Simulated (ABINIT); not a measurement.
## Beyond one shot: HgS (P3_221)

Aim: iterate the self-energy on HgS (P3_221) and follow the gap from cycle to cycle.

Calculated with ABINIT 10.8.3; PBE and many-body steps on it, plane waves.

Report form: the programs' logs are mostly left out.

## Step 1: Set-up

It takes space group P3_221 (No. 154, trigonal). The conventional cell has a = 4.431 Å, b = 4.431 Å, c = 9.746 Å, α = 90.00°, β = 90.00°, γ = 120.00°. Hg has 2 S at 2.39 Å nearest. Nearest to S lie 2 Hg at 2.39 Å. Farther neighbours and most contacts between anions are not listed.

The cell and positions are those that the Materials Project relaxed with its own functionals (PBE, PBE+U or r2SCAN), kept fixed. Spin-orbit coupling is left out unless a step names it.

## Step 2: Empty states on the mesh, 3×3×2 mesh, 171 bands

This step: ABINIT 10.8.3; DFT, PBE, plane waves, norm-conserving pseudopotentials.

The sums over transitions need many empty states on a uniform mesh; this step solves for them.

Contents of run.abi:

```
acell 3*1.0 Angstrom
rprim 
  4.430708136521 0.000000000020 0.000000000000
  -2.215354068278 3.837105802972 0.000000000000
  0.000000000000 0.000000000000 9.745591000000
ntypat 2
znucl 80 16
natom 6
typat 1 1 1 2 2 2
xred 
  0.241550000000 0.000000000000 0.666666666667
  0.758450000000 0.758450000000 -0.000000000000
  0.000000000000 0.241550000000 0.333333333333
  0.543488000000 0.000000000000 0.166666666667
  0.456512000000 0.456512000000 0.500000000000
  0.000000000000 0.543488000000 0.833333333333
pp_dirpath "pseudos"
pseudos "Hg.upf, S.upf"
ecut 29
ngkpt 3 3 2
nshiftk 1
shiftk 0 0 0
kptopt 1
chksymbreak 0
iscf -2
irdden 1
istwfk *1
nband 171
nbdbuf 14
tolwfr 1e-09
nstep 60
prtvol 0
indata_prefix "in"
outdata_prefix "out"
tmpdata_prefix "tmp"
```

Launch:

```bash
OMP_NUM_THREADS=1 mpirun -n 4 abinit run.abi > log
```

Run time: 2.3 min. Hardware: 4 MPI ranks of Arm Neoverse V1, shared host; peak memory 0.48 GiB; 9.3 min of CPU time.

Numbers from this step:

```
gap                                                           : 1.682 eV
k of the valence top                                          : 0, 0, 0.5
k of the conduction bottom                                    : 0, 0, 0
least direct gap                                              : 1.694 eV
k points computed                                             : 6
lowest point of the top converged band, above the valence top : 40.48 eV
```

On this mesh the gap is 1.682 eV.

The density comes from a self-consistent run that is not shown.

## Step 3: Screening, 3×3×2 mesh, 157 bands, screening to 103.4 eV

The RPA dielectric matrix is built and inverted for each q.

This step: RPA screening on PBE, plane waves, norm-conserving pseudopotentials.

run.abi: that of step 2 with these lines changed.

```diff
@@ -24,10 +24,11 @@
 chksymbreak 0
-iscf -2
-irdden 1
 istwfk *1
-nband 171
-nbdbuf 14
-tolwfr 1e-09
-nstep 60
-prtvol 0
+occopt 1
+irdwfk 1
+optdriver 3
+nband 157
+ecuteps 3.8
+inclvkb 2
+awtr 1
+symchi 1
 indata_prefix "in"
```

Wall time 2.5 min (4 MPI ranks); peak memory 2.2 GiB; 10 min of CPU time.

This step gave:

```
ε∞ with local fields, on this mesh, along the program's q direction : 6.333
the same without local fields                                       : 7.780
plasma frequency                                                    : 25.48 eV
plane waves in the screening matrix                                 : 401
```

Local fields lower ε∞ by 19 %. On a Γ-centred mesh this coarse the value itself is usually too large, while a short band sum pulls it down.

## Step 4: G0W0

The self-energy is evaluated for the states that the input lists, and the levels follow from it, in one-shot runs by the linearised quasiparticle equation.

This step: G0W0 on PBE, plane waves, norm-conserving pseudopotentials.

run.abi: that of step 3 with these lines changed.

```diff
@@ -27,8 +27,17 @@
 irdwfk 1
-optdriver 3
+optdriver 4
 nband 157
+gwcalctyp 0
+ecutsigx 29
+symsigma 1
+nkptgw 2
+kptgw 
+  0.0000000000 0.0000000000 0.5000000000
+  0.0000000000 0.0000000000 0.0000000000
+bdgw 
+  38 41
+  38 42
 ecuteps 3.8
-inclvkb 2
-awtr 1
-symchi 1
+irdscr 1
+ppmodel 1
 indata_prefix "in"
```

The job ended after 22 s (4 MPI ranks; peak memory 1.5 GiB).

This step gave:

```yaml
g0w0_gap_on_the_points_computed: 2.734 eV
starting_gap_on_the_mesh: 1.682 eV
k_of_the_valence_top: 0, 0, 0.5
k_of_the_conduction_bottom: 0, 0, 0
z_at_the_valence_top: 0.781
z_at_the_conduction_bottom: 0.804
least_direct_g0w0_gap_on_the_computed_points: 2.742 eV
```

The gap on the mesh goes from 1.68 eV to 2.73 eV, a correction of +1.05 eV.

## Step 5: evGW0, cycle 1

This step: evGW0 on PBE, plane waves, norm-conserving pseudopotentials.

run.abi: that of step 4 with these lines changed.

```diff
@@ -29,12 +29,20 @@
 nband 157
-gwcalctyp 0
+gwcalctyp 10
 ecutsigx 29
 symsigma 1
-nkptgw 2
+nkptgw 6
 kptgw 
+  0.0000000000 0.0000000000 0.0000000000
+  0.3333333333 0.0000000000 0.0000000000
+  0.3333333333 0.3333333333 0.0000000000
   0.0000000000 0.0000000000 0.5000000000
-  0.0000000000 0.0000000000 0.0000000000
+  0.3333333333 0.0000000000 0.5000000000
+  0.3333333333 0.3333333333 0.5000000000
 bdgw 
-  38 41
-  38 42
+  16 51
+  16 51
+  16 51
+  16 51
+  16 51
+  16 51
 ecuteps 3.8
```

Elapsed: 10 min, on 4 MPI ranks; peak memory 3.4 GiB; 41 min of CPU time.

Numbers from this step:

```
quasiparticle gap on the mesh                         : 2.999 eV
gap of the density functional on the mesh             : 1.682 eV
k of the valence top                                  : 0, 0, 0.5
k of the conduction bottom                            : 0, 0, 0
Z at the valence top                                  : 0.781
Z at the conduction bottom                            : 0.804
least direct quasiparticle gap on the computed points : 3.006 eV
```

Against G0W0 in ABINIT (3×3×2 mesh, 157 bands, screening to 103.4 eV, Godby-Needs plasmon pole), the gap moves by +0.265 eV. This first cycle still uses the starting levels; it takes the full correction, at all points of the mesh, and its linearised value is 2.734 eV.

## Step 6: evGW0, cycle 2

The corrected levels of the last cycle go back in.

run.abi: that of step 5 with these lines changed.

```diff
@@ -50,2 +50,3 @@
 ppmodel 1
+irdqps 1
 indata_prefix "in"
```

It took 10 min on 4 MPI ranks; peak memory 3.4 GiB; 41 min of CPU time.

This step gave:

| Quantity | Value |
| --- | --- |
| quasiparticle gap on the mesh | 2.839 eV |
| gap of the density functional on the mesh | 1.682 eV |
| k of the valence top | 0, 0, 0.5 |
| k of the conduction bottom | 0, 0, 0 |
| least direct quasiparticle gap on the computed points | 2.847 eV |

Against the cycle before, the gap moves by −0.160 eV.

## Step 7: evGW0, cycle 3

run.abi is that of step 6.

Elapsed: 10 min, on 4 MPI ranks; peak memory 3.4 GiB; 41 min of CPU time.

This step gave:

```yaml
quasiparticle_gap_on_the_mesh: 2.858 eV
gap_of_the_density_functional_on_the_mesh: 1.682 eV
k_of_the_valence_top: 0, 0, 0.5
k_of_the_conduction_bottom: 0, 0, 0
least_direct_quasiparticle_gap_on_the_computed_points: 2.866 eV
```

Against the cycle before, the gap moves by +0.019 eV.

## Step 8: evGW0, cycle 4

run.abi is that of step 7.

Elapsed: 10 min, on 4 MPI ranks; peak memory 3.4 GiB.

Numbers from this step:

```
quasiparticle gap on the mesh                         : 2.855 eV
gap of the density functional on the mesh             : 1.682 eV
k of the valence top                                  : 0, 0, 0.5
k of the conduction bottom                            : 0, 0, 0
least direct quasiparticle gap on the computed points : 2.863 eV
```

Against the cycle before, the gap moves by −0.003 eV.

## Step 9: Screening, 3×3×2 mesh, 157 bands, screening to 103.4 eV

This step: RPA screening on PBE, plane waves, norm-conserving pseudopotentials.

run.abi: that of step 8 with these lines changed.

```diff
@@ -27,26 +27,13 @@
 irdwfk 1
-optdriver 4
+optdriver 3
 nband 157
+ecuteps 3.8
+inclvkb 2
+awtr 1
+symchi 1
 gwcalctyp 10
-ecutsigx 29
-symsigma 1
-nkptgw 6
-kptgw 
-  0.0000000000 0.0000000000 0.0000000000
-  0.3333333333 0.0000000000 0.0000000000
-  0.3333333333 0.3333333333 0.0000000000
-  0.0000000000 0.0000000000 0.5000000000
-  0.3333333333 0.0000000000 0.5000000000
-  0.3333333333 0.3333333333 0.5000000000
-bdgw 
-  16 51
-  16 51
-  16 51
-  16 51
-  16 51
-  16 51
-ecuteps 3.8
-irdscr 1
-ppmodel 1
-irdqps 1
+mbpt_sciss 1.248 eV
+nqptdm 1
+qptdm 
+  0 0 0
 indata_prefix "in"
```

It took 72 s on 4 MPI ranks; peak memory 2.2 GiB.

This step gave:

```
ε∞ with local fields, on this mesh, along the program's q direction : 5.280
the same without local fields                                       : 6.359
plasma frequency                                                    : 25.48 eV
plane waves in the screening matrix                                 : 401
```

This screening uses the functional's bands under a rigid shift, the mean opening of the cycle before.

## Step 10: Screening, 3×3×2 mesh, 157 bands, screening to 103.4 eV

This step: RPA screening on PBE from quasiparticle energies, plane waves, norm-conserving pseudopotentials.

run.abi: that of step 9 with these lines changed.

```diff
@@ -33,7 +33,11 @@
 symchi 1
+irdqps 1
 gwcalctyp 10
-mbpt_sciss 1.248 eV
-nqptdm 1
+nqptdm 5
 qptdm 
-  0 0 0
+  0.3333333333 0.0000000000 0.0000000000
+  0.3333333333 0.3333333333 0.0000000000
+  0.0000000000 0.0000000000 0.5000000000
+  0.3333333333 0.0000000000 0.5000000000
+  0.3333333333 0.3333333333 0.5000000000
 indata_prefix "in"
```

Contents of mrgscr.stdin:

```
2
merged
q0_SCR
out_SCR
1
```

Launch:

```bash
OMP_NUM_THREADS=1 mpirun -n 4 abinit run.abi > log; mrgscr < mrgscr.stdin
```

It took 82 s on 4 MPI ranks; peak memory 1.8 GiB; 5.5 min of CPU time.

This step gave:

```yaml
plasma_frequency: 25.48 eV
plane_waves_in_the_screening_matrix: 401
```

This screening reads the quasiparticle levels of the cycle before.

## Step 11: evGW, cycle 1

This step: evGW on PBE, plane waves, norm-conserving pseudopotentials.

run.abi: that of step 10 with these lines changed.

```diff
@@ -27,12 +27,10 @@
 irdwfk 1
-optdriver 3
+optdriver 4
 nband 157
-ecuteps 3.8
-inclvkb 2
-awtr 1
-symchi 1
-irdqps 1
 gwcalctyp 10
-nqptdm 5
-qptdm 
+ecutsigx 29
+symsigma 1
+nkptgw 6
+kptgw 
+  0.0000000000 0.0000000000 0.0000000000
   0.3333333333 0.0000000000 0.0000000000
@@ -42,2 +40,13 @@
   0.3333333333 0.3333333333 0.5000000000
+bdgw 
+  16 51
+  16 51
+  16 51
+  16 51
+  16 51
+  16 51
+ecuteps 3.8
+irdscr 1
+ppmodel 1
+irdqps 1
 indata_prefix "in"
```

Launch:

```bash
OMP_NUM_THREADS=1 mpirun -n 4 abinit run.abi > log
```

It took 10 min on 4 MPI ranks; peak memory 3.4 GiB.

This step gave:

| Property | Result |
| --- | --- |
| quasiparticle gap on the mesh | 3.067 eV |
| gap of the density functional on the mesh | 1.682 eV |
| k of the valence top | 0, 0, 0.5 |
| k of the conduction bottom | 0, 0, 0 |
| least direct quasiparticle gap on the computed points | 3.075 eV |

Against G0W0 in ABINIT (3×3×2 mesh, 157 bands, screening to 103.4 eV, Godby-Needs plasmon pole), the gap moves by +0.333 eV.

## Step 12: Screening, 3×3×2 mesh, 157 bands, screening to 103.4 eV

This step: RPA screening on PBE, plane waves, norm-conserving pseudopotentials.

run.abi: that of step 11 with these lines changed.

```diff
@@ -27,26 +27,13 @@
 irdwfk 1
-optdriver 4
+optdriver 3
 nband 157
+ecuteps 3.8
+inclvkb 2
+awtr 1
+symchi 1
 gwcalctyp 10
-ecutsigx 29
-symsigma 1
-nkptgw 6
-kptgw 
-  0.0000000000 0.0000000000 0.0000000000
-  0.3333333333 0.0000000000 0.0000000000
-  0.3333333333 0.3333333333 0.0000000000
-  0.0000000000 0.0000000000 0.5000000000
-  0.3333333333 0.0000000000 0.5000000000
-  0.3333333333 0.3333333333 0.5000000000
-bdgw 
-  16 51
-  16 51
-  16 51
-  16 51
-  16 51
-  16 51
-ecuteps 3.8
-irdscr 1
-ppmodel 1
-irdqps 1
+mbpt_sciss 1.478 eV
+nqptdm 1
+qptdm 
+  0 0 0
 indata_prefix "in"
```

Wall time 72 s (4 MPI ranks); peak memory 2.2 GiB; 4.8 min of CPU time.

This step gave:

| Property | Result |
| --- | --- |
| ε∞ with local fields, on this mesh, along the program's q direction | 5.136 |
| the same without local fields | 6.166 |
| plasma frequency | 25.48 eV |
| plane waves in the screening matrix | 401 |

This screening uses the functional's bands under a rigid shift, the mean opening of the cycle before.

## Step 13: Screening, 3×3×2 mesh, 157 bands, screening to 103.4 eV

This step: RPA screening on PBE from quasiparticle energies, plane waves, norm-conserving pseudopotentials.

run.abi: that of step 12 with these lines changed.

```diff
@@ -33,7 +33,11 @@
 symchi 1
+irdqps 1
 gwcalctyp 10
-mbpt_sciss 1.478 eV
-nqptdm 1
+nqptdm 5
 qptdm 
-  0 0 0
+  0.3333333333 0.0000000000 0.0000000000
+  0.3333333333 0.3333333333 0.0000000000
+  0.0000000000 0.0000000000 0.5000000000
+  0.3333333333 0.0000000000 0.5000000000
+  0.3333333333 0.3333333333 0.5000000000
 indata_prefix "in"
```

mrgscr.stdin is that of step 10.

Launch:

```bash
OMP_NUM_THREADS=1 mpirun -n 4 abinit run.abi > log; mrgscr < mrgscr.stdin
```

The job ended after 80 s (4 MPI ranks; peak memory 1.8 GiB; 5.3 min of CPU time).

Numbers from this step:

| Quantity | Value |
| --- | --- |
| plasma frequency | 25.48 eV |
| plane waves in the screening matrix | 401 |

This screening reads the quasiparticle levels of the cycle before.

## Step 14: evGW, cycle 2

This step: evGW on PBE, plane waves, norm-conserving pseudopotentials.

run.abi: that of step 13 with these lines changed.

```diff
@@ -27,12 +27,10 @@
 irdwfk 1
-optdriver 3
+optdriver 4
 nband 157
-ecuteps 3.8
-inclvkb 2
-awtr 1
-symchi 1
-irdqps 1
 gwcalctyp 10
-nqptdm 5
-qptdm 
+ecutsigx 29
+symsigma 1
+nkptgw 6
+kptgw 
+  0.0000000000 0.0000000000 0.0000000000
   0.3333333333 0.0000000000 0.0000000000
@@ -42,2 +40,13 @@
   0.3333333333 0.3333333333 0.5000000000
+bdgw 
+  16 51
+  16 51
+  16 51
+  16 51
+  16 51
+  16 51
+ecuteps 3.8
+irdscr 1
+ppmodel 1
+irdqps 1
 indata_prefix "in"
```

Launch:

```bash
OMP_NUM_THREADS=1 mpirun -n 4 abinit run.abi > log
```

The job ended after 10 min (4 MPI ranks; peak memory 3.4 GiB; 42 min of CPU time).

Numbers from this step:

| Quantity | Value |
| --- | --- |
| quasiparticle gap on the mesh | 3.083 eV |
| gap of the density functional on the mesh | 1.682 eV |
| k of the valence top | 0, 0, 0.5 |
| k of the conduction bottom | 0, 0, 0 |
| least direct quasiparticle gap on the computed points | 3.091 eV |

Against the cycle before, the gap moves by +0.016 eV.

## Step 15: Screening, 3×3×2 mesh, 157 bands, screening to 103.4 eV

This step: RPA screening on PBE, plane waves, norm-conserving pseudopotentials.

run.abi: that of step 14 with these lines changed.

```diff
@@ -27,26 +27,13 @@
 irdwfk 1
-optdriver 4
+optdriver 3
 nband 157
+ecuteps 3.8
+inclvkb 2
+awtr 1
+symchi 1
 gwcalctyp 10
-ecutsigx 29
-symsigma 1
-nkptgw 6
-kptgw 
-  0.0000000000 0.0000000000 0.0000000000
-  0.3333333333 0.0000000000 0.0000000000
-  0.3333333333 0.3333333333 0.0000000000
-  0.0000000000 0.0000000000 0.5000000000
-  0.3333333333 0.0000000000 0.5000000000
-  0.3333333333 0.3333333333 0.5000000000
-bdgw 
-  16 51
-  16 51
-  16 51
-  16 51
-  16 51
-  16 51
-ecuteps 3.8
-irdscr 1
-ppmodel 1
-irdqps 1
+mbpt_sciss 1.497 eV
+nqptdm 1
+qptdm 
+  0 0 0
 indata_prefix "in"
```

Wall time 72 s (4 MPI ranks); peak memory 2.2 GiB.

Numbers from this step:

* ε∞ with local fields, on this mesh, along the program's q direction: 5.125
* the same without local fields: 6.151
* plasma frequency: 25.48 eV
* plane waves in the screening matrix: 401

This screening uses the functional's bands under a rigid shift, the mean opening of the cycle before.

## Step 16: Screening, 3×3×2 mesh, 157 bands, screening to 103.4 eV

This step: RPA screening on PBE from quasiparticle energies, plane waves, norm-conserving pseudopotentials.

run.abi: that of step 15 with these lines changed.

```diff
@@ -33,7 +33,11 @@
 symchi 1
+irdqps 1
 gwcalctyp 10
-mbpt_sciss 1.497 eV
-nqptdm 1
+nqptdm 5
 qptdm 
-  0 0 0
+  0.3333333333 0.0000000000 0.0000000000
+  0.3333333333 0.3333333333 0.0000000000
+  0.0000000000 0.0000000000 0.5000000000
+  0.3333333333 0.0000000000 0.5000000000
+  0.3333333333 0.3333333333 0.5000000000
 indata_prefix "in"
```

mrgscr.stdin is that of step 13.

Launch:

```bash
OMP_NUM_THREADS=1 mpirun -n 4 abinit run.abi > log; mrgscr < mrgscr.stdin
```

Run time: 77 s. Hardware: 4 MPI ranks; peak memory 1.8 GiB.

Numbers from this step:

```
plasma frequency                    : 25.48 eV
plane waves in the screening matrix : 401
```

This screening reads the quasiparticle levels of the cycle before.

## Step 17: evGW, cycle 3

This step: evGW on PBE, plane waves, norm-conserving pseudopotentials.

run.abi: that of step 16 with these lines changed.

```diff
@@ -27,12 +27,10 @@
 irdwfk 1
-optdriver 3
+optdriver 4
 nband 157
-ecuteps 3.8
-inclvkb 2
-awtr 1
-symchi 1
-irdqps 1
 gwcalctyp 10
-nqptdm 5
-qptdm 
+ecutsigx 29
+symsigma 1
+nkptgw 6
+kptgw 
+  0.0000000000 0.0000000000 0.0000000000
   0.3333333333 0.0000000000 0.0000000000
@@ -42,2 +40,13 @@
   0.3333333333 0.3333333333 0.5000000000
+bdgw 
+  16 51
+  16 51
+  16 51
+  16 51
+  16 51
+  16 51
+ecuteps 3.8
+irdscr 1
+ppmodel 1
+irdqps 1
 indata_prefix "in"
```

Launch:

```bash
OMP_NUM_THREADS=1 mpirun -n 4 abinit run.abi > log
```

Elapsed: 10 min, on 4 MPI ranks; peak memory 3.4 GiB; 41 min of CPU time.

Numbers from this step:

| Item | Value |
| --- | --- |
| quasiparticle gap on the mesh | 3.085 eV |
| gap of the density functional on the mesh | 1.682 eV |
| k of the valence top | 0, 0, 0.5 |
| k of the conduction bottom | 0, 0, 0 |
| least direct quasiparticle gap on the computed points | 3.093 eV |

Against the cycle before, the gap moves by +0.002 eV.

## Step 18: Side by side

Times are wall times on 4 MPI ranks of Arm Neoverse V1, shared host, good to a factor of about two. A run's time includes the screening step that it read.

```csv
run,mesh,bands,screening cutoff (eV),DFT gap (eV),gap on the mesh (eV),direct (eV),ε∞ used,time
G0W0,3×3×2,157,103.4,1.682,2.734,2.742,6.33,2.9 min
"evGW0, cycle 1",3×3×2,157,103.4,1.682,2.999,3.006,6.33,13 min
"evGW0, cycle 2",3×3×2,157,103.4,1.682,2.839,2.847,6.33,13 min
"evGW0, cycle 3",3×3×2,157,103.4,1.682,2.858,2.866,6.33,13 min
"evGW0, cycle 4",3×3×2,157,103.4,1.682,2.855,2.863,6.33,13 min
"evGW, cycle 1",3×3×2,157,103.4,1.682,3.067,3.075,5.28,13 min
"evGW, cycle 2",3×3×2,157,103.4,1.682,3.083,3.091,5.14,13 min
"evGW, cycle 3",3×3×2,157,103.4,1.682,3.085,3.093,5.12,13 min
```

## Step 19: Outcome

| Item | Value |
| --- | --- |
| G0W0 | 2.734 eV |
| evGW0, cycle 1 | 2.999 eV |
| evGW0, cycle 2 | 2.839 eV |
| evGW0, cycle 3 | 2.858 eV |
| evGW0, cycle 4 | 2.855 eV |
| evGW, cycle 1 | 3.067 eV |
| evGW, cycle 2 | 3.083 eV |
| evGW, cycle 3 | 3.085 eV |
| known limits | not at the basis limit; no spin-orbit coupling; coarse k mesh |

What this shows: Only the bands that the input lists are updated; the others, empty or deep, keep the functional's energies or take a rigid shift. The evGW loop starts from the last levels of evGW0, so its cycles and time come on top of those. evGW0 ends at 2.85 eV, +0.12 eV from G0W0, after 4 cycles that took 41 min beside the first screening; the last moved the gap by 0.003 eV. evGW ends at 3.08 eV, +0.35 eV from G0W0, after 3 cycles that took 39 min beside the first screening; the last moved the gap by 0.002 eV. The first cycle of evGW0 takes the full correction, without the factor Z, so it overshoots the one-shot value. Bands and cutoff are finite, so the gap is not at the basis limit. The miss can reach some tenths of an eV and take either sign; the mesh is an error of its own. The 3×3×2 mesh is coarse for this cell, which bears on the long-range parts of exchange and screening. In the updated screening the q = 0 part is built from Kohn-Sham bands under a rigid shift, the other q from the quasiparticle levels. The many-body steps are scalar-relativistic: spin-orbit coupling is not in them.

[Paths, hosts, dates, memory and timing lines, banners, echoed tables and standing remarks are left out of the program output.]

[Logs are printed without paths, hosts, clocks, repeated set-up lines and the standing remarks that a program may print on its own settings, such as how far it seeks lower states.]

[Runs of the session that timed out or met a known fault of the program may be left out.]

[Hosts, paths, dates, database ids (printed as entryN), source tags and the programs' standing remarks are cut or masked in the printed files.]

[G0W0 gaps are taken among the corrected bands and points alone; a level outside them can change the order at an edge.]

[Where the unnamed code stands beside ABINIT at settings called matched, ABINIT's density can come from a denser mesh and the files from another edition; pairs whose starting gaps differed by over 0.03 eV were left out, so agreement reads better than it is.]
